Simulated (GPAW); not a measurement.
## Core-hole calculation of the B K edge in BN (Qingsongite, F-43m)

Aim: the dependence of the B K near-edge features of BN (Qingsongite, F-43m) on volume.

Main program and level: GPAW 26.7.0; X-ray absorption from dipole matrix elements to empty bands, plane-wave PAW LDA.

### Step 1. The structure

Symmetry: F-43m, No. 216, cubic system. The conventional cell has a = 3.615 Å, b = 3.615 Å, c = 3.615 Å, α = 90.00°, β = 90.00°, γ = 90.00°. Nearest to N lie 4 B at 1.57 Å. Nearest to B lie 4 N at 1.57 Å. Farther neighbours and most contacts between anions are not listed.

Coordinates:

```cif
data_structure
_symmetry_space_group_name_H-M 'P 1'
_symmetry_Int_Tables_number 1
_cell_length_a 2.5562
_cell_length_b 2.5562
_cell_length_c 2.5562
_cell_angle_alpha 60.000
_cell_angle_beta 60.000
_cell_angle_gamma 60.000
_cell_volume 11.81
loop_
_atom_site_label
_atom_site_type_symbol
_atom_site_fract_x
_atom_site_fract_y
_atom_site_fract_z
_atom_site_occupancy
N1 N 0.75000 0.75000 0.75000 1
B2 B 0.00000 0.00000 0.00000 1
```

### Step 2. The field without a hole

The ground state comes first: it tells whether the system has a gap, which decides how the excited electron is treated.

scf.py

```python
import numpy as np
from ase import Atoms
from ase.parallel import parprint, paropen
from gpaw import GPAW, PW, FermiDirac, Mixer, MixerDif, setup_paths
from gpaw.test import gen
setup_paths.insert(0, '.')
gen('B', name='nch1s', xcname='LDA', corehole=(1, 0, 0), write_xml=True)
from gpaw.mpi import world
world.barrier()

atoms = Atoms('NB',
    cell=[[0, 1.8075, 1.8075],
     [1.8075, 0, 1.8075],
     [1.8075, 1.8075, 0]],
    scaled_positions=[[0.75, 0.75, 0.75],
     [0, 0, 0]],
    pbc=True)
atoms.calc = calc = GPAW(legacy_gpaw=True, mode=PW(500, force_complex_dtype=True), xc='LDA', setups={1: 'nch1s'},
    kpts={'size': (12, 12, 12), 'gamma': True}, occupations=FermiDirac(0.05),
    charge=0, mixer=Mixer(0.1, 5, 50), maxiter=150,
    convergence={'density': 0.0001, 'eigenstates': 1e-6}, txt='scf.txt')
energy = atoms.get_potential_energy() + calc.get_reference_energy()
ef = calc.get_fermi_level()
out = dict(energy=energy, fermi=ef, forces=atoms.get_forces().tolist())
parprint(f'all-electron energy {energy:.4f} eV, Fermi level {ef:.4f} eV')
ev = np.array([[calc.get_eigenvalues(k, s) for k in range(len(calc.get_ibz_k_points()))] for s in range(calc.get_number_of_spins())])
out['homo'], out['lumo'], out['counts'] = ev[ev < ef].max(), ev[ev > ef].min(), sorted(set((ev < ef).sum((0, 2)).tolist()))
out['filled'] = (ev[:, 0] < ef).sum(1).tolist()
import json
with paropen('out.json', 'w') as f:
    json.dump(out, f)
```

On the command line:

```bash
OMP_NUM_THREADS=1 mpirun -n 4 gpaw python scf.py
```

Numbers of over 12 decimals in the logs are rounded to 6 here.

What it wrote:

```text
Input parameters:
  convergence: {density: 0.0001,
                eigenstates: 1e-06}
  kpts: {gamma: True,
         size: (12, 12, 12)}
  maxiter: 150
  mixer: {backend: pulay,
          beta: 0.1,
          method: separate,
          nmaxold: 5,
          weight: 50}
  mode: {ecut: 500.0,
         force_complex_dtype: True,
         name: pw}
  occupations: {fixmagmom: False,
                name: fermi-dirac,
                width: 0.05}
  setups: {1: nch1s}

Initialize ...

[... PAW data sets ...]

Reference energy: -2133.488730  # eV

Spin-paired calculation

[... convergence settings ...]
Symmetries present (total): 24
  [... symmetry matrices ...]

1728 k-points: 12 x 12 x 12 Monkhorst-Pack grid + [1/24,1/24,1/24]
72 k-points in the irreducible part of the Brillouin zone
       k-points in crystal coordinates                weights
   0:    -0.00000000   -0.00000000   -0.00000000          1/1728
   1:     0.08333333    0.08333333   -0.00000000          6/1728
   2:     0.08333333    0.08333333    0.08333333          8/1728
   3:     0.16666667    0.08333333    0.08333333         12/1728
   4:     0.16666667    0.16666667   -0.00000000          6/1728
   5:     0.16666667    0.16666667    0.08333333         24/1728
   6:     0.16666667    0.16666667    0.16666667          8/1728
   7:     0.25000000    0.16666667    0.08333333         24/1728
   8:     0.25000000    0.16666667    0.16666667         24/1728
   9:     0.25000000    0.25000000   -0.00000000          6/1728
          ...
  71:     0.50000000    0.50000000    0.50000000          4/1728

Wave functions: Plane wave expansion
  Cutoff energy: 500.000 eV
  Number of coefficients (min, max): 284, 310
  Pulay-stress correction: 0.000000 eV/Ang^3 (de/decut=0.000000)
  Using FFTW library
  Wavefunction extrapolation:
    Improved wavefunction reuse through dual PAW basis

Occupation numbers: Fermi-Dirac:
  width: 0.0500  # eV

Eigensolver
   Davidson(niter=2)

Densities:
  Coarse grid: 14*14*14 grid
  Fine grid: 28*28*28 grid
  Total Charge: 0.000000

Density mixing:
  Method: separate
  Backend: pulay
  Linear mixing parameter: 0.1
  old densities: 5
  Width of damping distribution: 1.1
  Damping of long wavelength oscillations: 50

[... Hamiltonian set-up ...]
Number of atoms: 2
Number of atomic orbitals: 8
Number of bands in calculation: 8
Number of valence electrons: 8
Bands to converge: occupied

... initialized

Initializing position-dependent things.

Density initialized from atomic densities
Creating initial wave functions:
  8 bands from LCAO basis set

               N

       B

Atomic positions and initial magnetic moments

Positions:
   0 N      2.711250    2.711250    2.711250    ( 0.0000,  0.0000,  0.0000)
   1 B      0.000000    0.000000    0.000000    ( 0.0000,  0.0000,  0.0000)

Unit cell:
           periodic     x           y           z      points  spacing
  1. axis:    yes    0.000000    1.807500    1.807500    14     0.1491
  2. axis:    yes    1.807500    0.000000    1.807500    14     0.1491
  3. axis:    yes    1.807500    1.807500    0.000000    14     0.1491

  Lengths:   2.556191   2.556191   2.556191
  Angles:   60.000000  60.000000  60.000000

Effective grid spacing dv^(1/3) = 0.1627

iter:   1   -19.677455
iter:   2   -19.379589   -1.61  -0.77
iter:   3   -18.882653   -1.23  -0.85
iter:   4   -18.836190   -2.64  -1.22
iter:   5   -18.827959   -2.49  -1.49
iter:   6   -18.824675   -3.58  -1.96
iter:   7   -18.823957   -3.84  -2.37
iter:   8   -18.823920c  -5.42  -3.08
iter:   9   -18.823922c  -6.48c -3.62
iter:  10   -18.823919c  -6.39c -3.64
iter:  11   -18.823919c  -8.71c -4.64c

Converged after 11 iterations.

Dipole moment: (1.725237, 1.725237, 1.725237) |e|*Ang

Energy contributions relative to reference atoms: (reference = -2133.488730)

Kinetic:        +13.110977
Potential:      -11.764403
External:        +0.000000
XC:             -20.105007
Entropy (-ST):   -0.000000
Local:           -0.065486
SIC:             +0.000000
--------------------------
Free energy:    -18.823919
Extrapolated:   -18.823919

Showing only first 2 kpts
 Kpt  Band  Eigenvalues  Occupancy
  0     2      9.88584    2.00000
  0     3      9.88594    2.00000
  0     4     18.54357    0.00000
  0     5     18.54357    0.00000

  1     2      9.32078    2.00000
  1     3      9.32084    2.00000
  1     4     18.20123    0.00000
  1     5     19.29295    0.00000

Fermi level: 10.96027

Gap: 4.286 eV
Transition (v -> c):
  (s=0, k=0, n=3, [-0.00, -0.00, -0.00]) -> (s=0, k=65, n=4, [0.50, 0.50, -0.00])
Direct/indirect transitions are different
Direct gap: 8.658 eV
Transition at: (s=0, k=0, n=3, [-0.00, -0.00, -0.00])

Forces in eV/Ang:
  0 N     0.00000   -0.00000   -0.00000
  1 B    -0.00000    0.00000    0.00000
Scalar-relativistic atomic LDA calculation for B (Boron, Z=5)
Core hole in 1s state (1s occupation: 2.0)
300 radial gridpoints.
|------------------------------------------------|
|------------------------------------------------|
[... the atom generator's iteration count ...]

Energy contributions:
-------------------------
Kinetic:      +24.180604
XC:            -3.523894
Potential:    -45.007336
-------------------------
Total:        -24.350626

state      eigenvalue         ekin         rmax
-----------------------------------------------
1s^2.0 :    -6.565858    10.670813        0.212
2s^2.0 :    -0.344821     1.048488        1.518
2p^1.0 :    -0.136481     0.742001        1.561
-----------------------------------------------
(units: Bohr and Hartree)

Generating PAW setup
Kinetic energy of the core from tauc = 21.348427
Cutoffs:
rc(s)=1.200
rc(p)=1.200
rc(d)=1.200
rc(vbar)=1.080
rc(comp)=1.200
rc(nct)=1.200

Kinetic energy of the core states: 21.341627
Charge: 0.0
Core electrons: 2.0
Valence electrons: 3.0
Pseudo-core charge: 0.117059
Shape function alpha=6.944
Pseudo-electron charge 3.110279
state    eigenvalue         norm
--------------------------------
2s(2) :    -0.344821     1.005361
*s    :     0.655179
2p(1) :    -0.136481     0.982498
*p    :     0.863519
*d    :     0.000000
--------------------------------

Diagonalizing with gridspacing h=0.050

state   all-electron     PAW
-------------------------------
2s:      -0.344821    -0.345234
2p:      -0.136481    -0.136840
*d:                    0.041809
*f:                    0.072211
-------------------------------
all-electron energy -2152.3126 eV, Fermi level 10.9603 eV
```

Elapsed: 3.8 s, on 4 MPI ranks of Arm Neoverse V1, shared host; peak memory 0.15 GiB; 15 s of CPU time.

The mesh shows a gap of 4.29 eV, so the hole is first treated in a charged cell, without the excited electron.

### Step 3. Supercell without a hole, the energy reference

The photon energy needs a difference of total energies, so the cell and mesh of the coming hole run are first run without a hole.

Changes to scf.py since step 2:

```diff
@@ -10,11 +10,25 @@
 
-atoms = Atoms('NB',
-    cell=[[0, 1.8075, 1.8075],
-     [1.8075, 0, 1.8075],
-     [1.8075, 1.8075, 0]],
-    scaled_positions=[[0.75, 0.75, 0.75],
-     [0, 0, 0]],
+atoms = Atoms('N8B8',
+    cell=[[0, 3.615, 3.615],
+     [3.615, 0, 3.615],
+     [3.615, 3.615, 0]],
+    scaled_positions=[[0.375, 0.375, 0.375],
+     [0.375, 0.375, 0.875],
+     [0.375, 0.875, 0.375],
+     [0.875, 0.375, 0.375],
+     [0.375, 0.875, 0.875],
+     [0.875, 0.375, 0.875],
+     [0.875, 0.875, 0.375],
+     [0.875, 0.875, 0.875],
+     [0, 0, 0],
+     [0, 0, 0.5],
+     [0, 0.5, 0],
+     [0.5, 0, 0],
+     [0, 0.5, 0.5],
+     [0.5, 0, 0.5],
+     [0.5, 0.5, 0],
+     [0.5, 0.5, 0.5]],
     pbc=True)
-atoms.calc = calc = GPAW(legacy_gpaw=True, mode=PW(500, force_complex_dtype=True), xc='LDA', setups={1: 'nch1s'},
-    kpts={'size': (12, 12, 12), 'gamma': True}, occupations=FermiDirac(0.05),
+atoms.calc = calc = GPAW(legacy_gpaw=True, mode=PW(500, force_complex_dtype=True), xc='LDA', setups={8: 'nch1s'},
+    kpts={'size': (4, 4, 4), 'gamma': True}, occupations=FermiDirac(0.02),
     charge=0, mixer=Mixer(0.1, 5, 50), maxiter=150,
```

What it wrote:

```text
Input parameters:
  convergence: {density: 0.0001,
                eigenstates: 1e-06}
  kpts: {gamma: True,
         size: (4, 4, 4)}
  maxiter: 150
  mixer: {backend: pulay,
          beta: 0.1,
          method: separate,
          nmaxold: 5,
          weight: 50}
  mode: {ecut: 500.0,
         force_complex_dtype: True,
         name: pw}
  occupations: {fixmagmom: False,
                name: fermi-dirac,
[...]
2s(2) :    -0.344821     1.005361
*s    :     0.655179
2p(1) :    -0.136481     0.982498
*p    :     0.863519
*d    :     0.000000
--------------------------------

Diagonalizing with gridspacing h=0.050

state   all-electron     PAW
-------------------------------
2s:      -0.344821    -0.345234
2p:      -0.136481    -0.136840
*d:                    0.041809
*f:                    0.072211
-------------------------------
all-electron energy -17218.5594 eV, Fermi level 10.9601 eV
[key lines of the parts left out:]
Converged after 12 iterations.
Dipole moment: (13.800705, 13.800705, 13.800705) |e|*Ang
Free energy:   -150.649528
Fermi level: 10.96009
```

Elapsed: 11 s, on 4 MPI ranks; peak memory 0.25 GiB.

Reference energy: -17218.559 eV with the cores included.

[end of part 1 of 3]

[Banner, clock and machine lines of the logs are left out without a mark of their own.]

[Logs are printed without paths, hosts, clocks, repeated set-up lines and the standing remarks that a program may print on its own settings, such as how far it seeks lower states.]

[Hosts, paths, dates, database ids (printed as entryN), source tags and the programs' standing remarks are cut or masked in the printed files.]

[Lists of maxima count a maximum above −3 eV only where it reaches 4 % of the highest in the window and stands out from its surroundings by 2 % of it (1.5 % where it reaches 55 %); shoulders and weaker maxima are passed over, and of the rest the first, up to two pre-edge ones and the few strongest are named.]
